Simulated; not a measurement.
# SrZrO3 (P4mm): what size, symmetry and threads cost in G0W0, part 2 of 2

Aim: time one G0W0 calculation on SrZrO3 (P4mm) in larger cells, without symmetry and on fewer threads.

G0W0 on LDA, plane waves, PAW. Known limits of the many-body steps: not at the basis limit; no spin-orbit coupling; coarse k mesh.

So far. Step 7 (8 threads, 2×2×2 mesh): Against the run with 2×2×2 mesh, 78 empty bands, screening to 60 eV, the gap moves by +0.000 eV. Step 8 (10 atoms (2×1×1 cells), 1×2×2 mesh): The gap on the mesh goes from 3.09 eV to 4.76 eV, a correction of +1.67 eV. Between the two edge states, bare exchange in place of the xc potential would open the gap by 11.33 eV, and correlation takes back 9.67 eV.

## 9. 20 atoms (2×2×1 cells), 1×1×2 mesh

The input, input.yaml:

```yaml
crystal:
  lattice:
    - [8.353722, 0.0, 0.0]
    - [0.0, 8.353722, 0.0]
    - [0.0, 0.0, 4.274988]
  atoms:
    - { symbol: Sr, position: [0.25, 0.25, 0.558984] }
    - { symbol: Zr, position: [0.0, 0.0, 0.004599] }
    - { symbol: O, position: [0.0, 0.0, 0.479002] }
    - { symbol: O, position: [0.25, 0.0, 0.950708] }
    - { symbol: O, position: [0.0, 0.25, 0.950708] }
    - { symbol: Sr, position: [0.25, 0.75, 0.558984] }
    - { symbol: Zr, position: [0.0, 0.5, 0.004599] }
    - { symbol: O, position: [0.0, 0.5, 0.479002] }
    - { symbol: O, position: [0.25, 0.5, 0.950708] }
    - { symbol: O, position: [0.0, 0.75, 0.950708] }
    - { symbol: Sr, position: [0.75, 0.25, 0.558984] }
    - { symbol: Zr, position: [0.5, 0.0, 0.004599] }
    - { symbol: O, position: [0.5, 0.0, 0.479002] }
    - { symbol: O, position: [0.75, 0.0, 0.950708] }
    - { symbol: O, position: [0.5, 0.25, 0.950708] }
    - { symbol: Sr, position: [0.75, 0.75, 0.558984] }
    - { symbol: Zr, position: [0.5, 0.5, 0.004599] }
    - { symbol: O, position: [0.5, 0.5, 0.479002] }
    - { symbol: O, position: [0.75, 0.5, 0.950708] }
    - { symbol: O, position: [0.5, 0.75, 0.950708] }
kpoints:
  mp_grid: { grid: [1, 1, 2] }
hamiltonian:
  xc: lda
scf:
  occupations: { method: fixed }
gw:
  n_empty_bands: 312
  ecut_chi: 60.0
  qp_bands: [v1, c1]
  qp_kpoints: band_edges
  screening: { model: contour_deformation }
```

Run with:

```console
$ dft run input.yaml --threads 16 --pin off --max-ram 36864MiB --backend cpu --events-out ev --progress --plain --runs-dir out
```

Numbers of over 12 decimals in the logs are rounded to 6 here.

What it wrote:

```text
[...]
Crystal: 20 atoms, lattice volume = 298.329 Å³
Basis set: ecut = 420 eV, 5775 PW (Γ)
Bands: 100, of which v1, the nominal top of the filled ones, is band 80 counted from 1 (79 counted from 0)
Symmetry: 32 space group operations
[...]
k-points: 2
[...]
k-point 1: bands = [... 76 lower, 8.0387, 8.0387, 8.0511, 8.0511, 11.4550, 13.4642, 13.4642, 13.6729, ... 16 higher]
[...]
0    80      7.8231   -25.3781     4.8645   -20.4017  0.7441     7.7109     7.7112  root
     0    81     11.1437    -9.3043    -4.8644   -15.7242  0.8007    12.7355    12.6992  root
     1    80      8.0511   -25.3743     4.8004   -20.4625  0.7453     7.9395     7.9397  root
     1    81     11.4550    -9.7626    -5.0202   -16.3953  0.7955    13.1098    13.0676  root
[key lines of the parts left out:]
SCF converged after 8 iterations
Free energy (F): -36785.138836 eV
Fermi energy:    8.051095 eV
```

The job ended after 6.6 s (16 threads of Arm Neoverse V2, shared host; peak memory 1.4 GiB).

This step gave:

```yaml
bands_summed: 392
rpa_eps_infinity_on_this_mesh_eigenvalues: 5.285, 5.285, 5.364
plane_waves_in_the_screening_matrix: 301
g0w0_gap_on_the_mesh: 4.759 eV
k_of_the_valence_top: 0, 0, -0.5
k_of_the_conduction_bottom: 0, 0, 0
starting_gap_on_the_mesh: 3.093 eV
least_direct_g0w0_gap_on_the_computed_points: 4.988 eV
```

The gap on the mesh goes from 3.09 eV to 4.76 eV, a correction of +1.67 eV. Between the two edge states, bare exchange in place of the xc potential would open the gap by 11.33 eV, and correlation takes back 9.66 eV.

## 10. 40 atoms (2×2×2 cells), 1×1×1 mesh

The input, input.yaml:

```yaml
crystal:
  lattice:
    - [8.353722, 0.0, 0.0]
    - [0.0, 8.353722, 0.0]
    - [0.0, 0.0, 8.549976]
  atoms:
    - { symbol: Sr, position: [0.25, 0.25, 0.279492] }
    - { symbol: Zr, position: [0.0, 0.0, 0.0022995] }
    - { symbol: O, position: [0.0, 0.0, 0.239501] }
    - { symbol: O, position: [0.25, 0.0, 0.475354] }
    - { symbol: O, position: [0.0, 0.25, 0.475354] }
    - { symbol: Sr, position: [0.25, 0.25, 0.779492] }
    - { symbol: Zr, position: [0.0, 0.0, 0.5022995] }
    - { symbol: O, position: [0.0, 0.0, 0.739501] }
    - { symbol: O, position: [0.25, 0.0, 0.975354] }
    - { symbol: O, position: [0.0, 0.25, 0.975354] }
    - { symbol: Sr, position: [0.25, 0.75, 0.279492] }
    - { symbol: Zr, position: [0.0, 0.5, 0.0022995] }
    - { symbol: O, position: [0.0, 0.5, 0.239501] }
    - { symbol: O, position: [0.25, 0.5, 0.475354] }
    - { symbol: O, position: [0.0, 0.75, 0.475354] }
    - { symbol: Sr, position: [0.25, 0.75, 0.779492] }
    - { symbol: Zr, position: [0.0, 0.5, 0.5022995] }
    - { symbol: O, position: [0.0, 0.5, 0.739501] }
    - { symbol: O, position: [0.25, 0.5, 0.975354] }
    - { symbol: O, position: [0.0, 0.75, 0.975354] }
    - { symbol: Sr, position: [0.75, 0.25, 0.279492] }
    - { symbol: Zr, position: [0.5, 0.0, 0.0022995] }
    - { symbol: O, position: [0.5, 0.0, 0.239501] }
    - { symbol: O, position: [0.75, 0.0, 0.475354] }
    - { symbol: O, position: [0.5, 0.25, 0.475354] }
    - { symbol: Sr, position: [0.75, 0.25, 0.779492] }
    - { symbol: Zr, position: [0.5, 0.0, 0.5022995] }
    - { symbol: O, position: [0.5, 0.0, 0.739501] }
    - { symbol: O, position: [0.75, 0.0, 0.975354] }
    - { symbol: O, position: [0.5, 0.25, 0.975354] }
    - { symbol: Sr, position: [0.75, 0.75, 0.279492] }
    - { symbol: Zr, position: [0.5, 0.5, 0.0022995] }
    - { symbol: O, position: [0.5, 0.5, 0.239501] }
    - { symbol: O, position: [0.75, 0.5, 0.475354] }
    - { symbol: O, position: [0.5, 0.75, 0.475354] }
    - { symbol: Sr, position: [0.75, 0.75, 0.779492] }
    - { symbol: Zr, position: [0.5, 0.5, 0.5022995] }
    - { symbol: O, position: [0.5, 0.5, 0.739501] }
    - { symbol: O, position: [0.75, 0.5, 0.975354] }
    - { symbol: O, position: [0.5, 0.75, 0.975354] }
kpoints:
  mp_grid: { grid: [1, 1, 1] }
hamiltonian:
  xc: lda
scf:
  occupations: { method: fixed }
gw:
  n_empty_bands: 624
  ecut_chi: 60.0
  qp_bands: [v1, c1]
  qp_kpoints: band_edges
  screening: { model: contour_deformation }
```

What it wrote:

```text
[...]
Crystal: 40 atoms, lattice volume = 596.657 Å³
Basis set: ecut = 420 eV, 11629 PW (Γ)
Bands: 200, of which v1, the nominal top of the filled ones, is band 160 counted from 1 (159 counted from 0)
Symmetry: 64 space group operations
[...]
k-points: 1
[...]
--- Band table (eV) ---
  k-point 0: bands = [... 156 lower, 8.0387, 8.0387, 8.0511, 8.0511, 11.1437, 11.4550, 11.7449, 11.7449, ... 36 higher]
[...]
gw.qp_kpoints: band_edges: 1 of 1 stored k-point solved, in 1 pass; an edge of the gap read off the rows below is read off those points alone
[...]
0   160      8.0511   -25.3743     4.8004   -20.4625  0.7453     7.9395     7.9397  root
     0   161     11.1437    -9.3043    -4.8646   -15.7242  0.8007    12.7355    12.6990  root
[key lines of the parts left out:]
SCF converged after 8 iterations
Free energy (F): -73570.277673 eV
Fermi energy:    8.051095 eV
```

Elapsed: 16 s, on 16 threads; peak memory 2.5 GiB.

Numbers from this step:

* bands summed: 784
* RPA ε∞ on this mesh (eigenvalues): 5.285, 5.285, 5.364
* plane waves in the screening matrix: 619
* G0W0 gap on the mesh: 4.759 eV
* k of the valence top: 0, 0, 0
* k of the conduction bottom: 0, 0, 0
* starting gap on the mesh: 3.093 eV
* least direct G0W0 gap on the computed points: 4.759 eV

The gap on the mesh goes from 3.09 eV to 4.76 eV, a correction of +1.67 eV. Between the two edge states, bare exchange in place of the xc potential would open the gap by 11.33 eV, and correlation takes back 9.66 eV.

## 11. The runs together

A supercell on the folded mesh samples the same points as the primitive cell, so the gap should stay. Times are wall times on shared hardware, named with each run.

| run | mesh | irreducible k | bands | screening plane waves | threads | gap (eV) | time | CPU time | host memory (GiB) |
| --- | --- | --- | --- | --- | --- | --- | --- | --- | --- |
| 5 atoms (1×1×1 cells) | 2×2×2 | 6 | 98 | 81 | 16 | 4.760 | 0.97 s | 7.8 s | 0.43 |
| no symmetry | 2×2×2 | 8 | 98 | 81 | 16 | 4.760 | 1.2 s | 11 s | 0.48 |
| 1 thread | 2×2×2 | 6 | 98 | 81 | 1 | 4.760 | 4.8 s | 4.8 s | 0.30 |
| 2 threads | 2×2×2 | 6 | 98 | 81 | 2 | 4.760 | 2.6 s | 5 s | 0.32 |
| 4 threads | 2×2×2 | 6 | 98 | 81 | 4 | 4.760 | 1.7 s | 5.3 s | 0.38 |
| 8 threads | 2×2×2 | 6 | 98 | 81 | 8 | 4.760 | 1.1 s | 6.1 s | 0.43 |
| 10 atoms (2×1×1 cells) | 1×2×2 | 4 | 196 | 151 | 16 | 4.759 | 2.4 s | 23 s | 0.78 |
| 20 atoms (2×2×1 cells) | 1×1×2 | 2 | 392 | 301 | 16 | 4.759 | 6.6 s | 62 s | 1.4 |
| 40 atoms (2×2×2 cells) | 1×1×1 | 1 | 784 | 619 | 16 | 4.759 | 16 s | 3.7 min | 2.5 |

## 12. Outcome

```
5 atoms (1×1×1 cells)  : 0.97 s, gap 4.76 eV
no symmetry            : 1.2 s, gap 4.76 eV
1 thread               : 4.8 s, gap 4.76 eV
2 threads              : 2.6 s, gap 4.76 eV
4 threads              : 1.7 s, gap 4.76 eV
8 threads              : 1.1 s, gap 4.76 eV
10 atoms (2×1×1 cells) : 2.4 s, gap 4.76 eV
20 atoms (2×2×1 cells) : 6.6 s, gap 4.76 eV
40 atoms (2×2×2 cells) : 16 s, gap 4.76 eV
```

What this shows: From 5 to 40 atoms the gap stays within 0.001 eV, while the time grows 16-fold. Over the last step it grows as about the power 1.3 of the size; fewer k points offset part of the fourth-power cost of the screening. Without symmetry the mesh holds 8 points in place of 6, the time changes by less than twofold and the gap changes by +0.000 eV. Going from 1 to 16 threads speeds the run 5.0-fold, an efficiency of about 31 %. The host was shared, so single times are good to a factor of about two.

[Paths, hosts, dates, memory and timing lines, banners, echoed tables and standing remarks are left out of the program output.]

[Logs are printed without paths, hosts, clocks, repeated set-up lines and the standing remarks that a program may print on its own settings, such as how far it seeks lower states.]

[Runs of the session that timed out or met a known fault of the program may be left out.]

[Cells called generated may have been cut or substituted from an entry of the Crystallography Open Database or the Materials Project.]

[Hosts, paths, dates, database ids (printed as entryN), source tags and the programs' standing remarks are cut or masked in the printed files.]
